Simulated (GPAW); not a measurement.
# LiCl: what the settings do to the optical spectrum, part 2 of 2

How far do the settings move the optical read-outs of LiCl? The cell comes from an older database entry, whose edges can differ from later determinations, mostly by under a per cent.

GPAW 26.7.0; DFT, PBE, plane-wave PAW (GPAW data sets), scalar-relativistic, RPA, optical limit.

So far. Step 6 (Scissors of 1.2 eV): ε∞ goes from 2.73 to 2.57 and the main peak goes from 8.69 to 9.89 eV, at about the same cost with the bands' step included (this step alone took 5.5 s, against 5.3 s).

The database entry behind the starting cell differs from later determinations by our own check (0.1 to 0.3 % short, probably kX units), so it need not match the best structure at ambient conditions.

## 7. Scissors of 1.6 eV (continued)

The Im ε has structure finer than the step of the table below, so its rows give means over 0.5 eV, whole bins alone (the curve runs from 0 to 14.0 eV). Peaks (eV: height): base run 8.03: 3.80, 8.70: 4.19, 10.95: 3.34, 11.94: 3.26; scissors of 1.6 eV 9.62: 3.79, 10.31: 4.18, 12.59: 3.32, 13.60: 3.25.

The runs together. Im ε against photon energy; means over each step:

```
photon energy (eV)  base run  scissors of 1.6 eV
               0.5   0.00265             0.00164
               1.0   0.00541             0.00333
               1.5   0.00839             0.00510
               2.0    0.0117             0.00702
               2.5    0.0156             0.00915
               3.0    0.0204              0.0116
               3.5    0.0264              0.0144
               4.0    0.0344              0.0178
               4.5    0.0458              0.0221
               5.0    0.0634              0.0275
               5.5    0.0949              0.0349
               6.0     0.177              0.0452
               6.5     0.542              0.0611
               7.0      1.57              0.0886
               7.5      3.26               0.152
               8.0      3.42               0.433
               8.5      3.50                1.27
               9.0      3.93                3.04
               9.5      2.96                3.52
              10.0      3.14                3.27
              10.5      2.94                4.00
              11.0      3.08                3.15
              11.5      2.71                3.12
              12.0      3.08                2.98
              12.5      3.09                3.13
              13.0      2.73                2.71
              13.5      2.35                3.07
```

ε∞ goes from 2.73 to 2.52 and the main peak goes from 8.69 to 10.3 eV, at about the same cost with the bands' step included (this step alone took 5.4 s, against 5.3 s).

## 8. Scissors of 2 eV

df.py

```python
from gpaw.response.df import DielectricFunction

df = DielectricFunction('full.gpw', frequencies={'type': 'nonlinear', 'domega0': 0.03, 'omega2': 8},
                        ecut=50,
                        eta=0.15,
                        nbands=31,
                        eshift=2.0,
                        txt='df.txt')
for direction in ['x']:
    df.get_dielectric_function(xc='RPA', direction=direction, filename=f'df_{direction}.csv')
```

On the command line:

```bash
OMP_NUM_THREADS=1 python df.py
```

Wall time 5.5 s (1 thread of Arm Neoverse V1, shared host); peak memory 0.19 GiB.

Read-outs, printed or worked out from the files:

- electronic dielectric constant ε∞, mean over x, y and z (by symmetry where fewer were run): 2.472
- main peak of Im epsilon, first axis: 10.69 eV

The Im ε has structure finer than the step of the table below, so its rows give means over 0.5 eV, whole bins alone (the curve runs from 0 to 14.0 eV). Peaks (eV: height): base run 8.03: 3.80, 8.70: 4.19, 10.95: 3.34, 11.94: 3.26; scissors of 2 eV 10.03: 3.80, 10.66: 4.20, 12.92: 3.33.

The runs together. Im ε against photon energy; means over each step:

```
photon energy (eV)  base run  scissors of 2 eV
               0.5   0.00265           0.00147
               1.0   0.00541           0.00298
               1.5   0.00839           0.00457
               2.0    0.0117           0.00627
               2.5    0.0156           0.00815
               3.0    0.0204            0.0103
               3.5    0.0264            0.0127
               4.0    0.0344            0.0156
               4.5    0.0458            0.0191
               5.0    0.0634            0.0235
               5.5    0.0949            0.0293
               6.0     0.177            0.0370
               6.5     0.542            0.0482
               7.0      1.57            0.0657
               7.5      3.26            0.0972
               8.0      3.42             0.179
               8.5      3.50             0.547
               9.0      3.93              1.58
               9.5      2.96              3.27
              10.0      3.14              3.43
              10.5      2.94              3.51
              11.0      3.08              3.94
              11.5      2.71              2.97
              12.0      3.08              3.15
              12.5      3.09              2.95
              13.0      2.73              3.10
              13.5      2.35              2.73
```

ε∞ goes from 2.73 to 2.47 and the main peak goes from 8.69 to 10.7 eV, at about the same cost with the bands' step included (this step alone took 5.5 s, against 5.3 s).

## 9. Runs side by side

Times include the step that made the bands; memory is that of the last step alone.

Times are for 1 thread of Arm Neoverse V1, shared host. The runs compared:

```
no.                       run  electronic dielectric constant ε∞, mean over x, y and z (by symmetry where fewer were run)  main peak of Im epsilon, first axis (eV)  time  memory (GiB)
  1  dielectric function, RPA                                                                                       2.734                                     8.692  46 s          0.19
  2        scissors of 0.4 eV                                                                                       2.674                                     9.094  46 s          0.19
  3        scissors of 0.8 eV                                                                                       2.618                                     9.493  47 s          0.19
  4        scissors of 1.2 eV                                                                                       2.566                                     9.893  47 s          0.19
  5        scissors of 1.6 eV                                                                                       2.517                                     10.29  46 s          0.19
  6          scissors of 2 eV                                                                                       2.472                                     10.69  47 s          0.19
```

## 10. Results

| Quantity | Value |
| --- | --- |
| electronic dielectric constant ε∞, mean over x, y and z (by symmetry where fewer were run) (RPA) | 2.73 |
| main peak of Im epsilon, first axis | 8.69 eV |

**Reading.** ε∞ moves most in “scissors of 2 eV” (-10 %), “scissors of 1.6 eV” (-8 %) and “scissors of 1.2 eV” (-6 %). On the mesh the gap is 6.32 eV and the least direct gap 6.32 eV. Across the runs of step 9 the electronic dielectric constant ε∞, mean over x, y and z (by symmetry where fewer were run) runs from 2.47 (scissors of 2 eV) to 2.73 (dielectric function, RPA). Excitons and phonon-assisted transitions are missing; PBE gaps are as a rule too small, which pulls the onset down and ε∞ up. The sum runs over mesh points, so small or evenly spaced maxima can still be ripples of the mesh.

[Machine, clock and banner lines and Python warnings are left out of the logs.]

[Logs are printed without paths, hosts, clocks, repeated set-up lines and the standing remarks that a program may print on its own settings, such as how far it seeks lower states.]

[Hosts, paths, dates, database ids (printed as entryN), source tags and the programs' standing remarks are cut or masked in the printed files.]
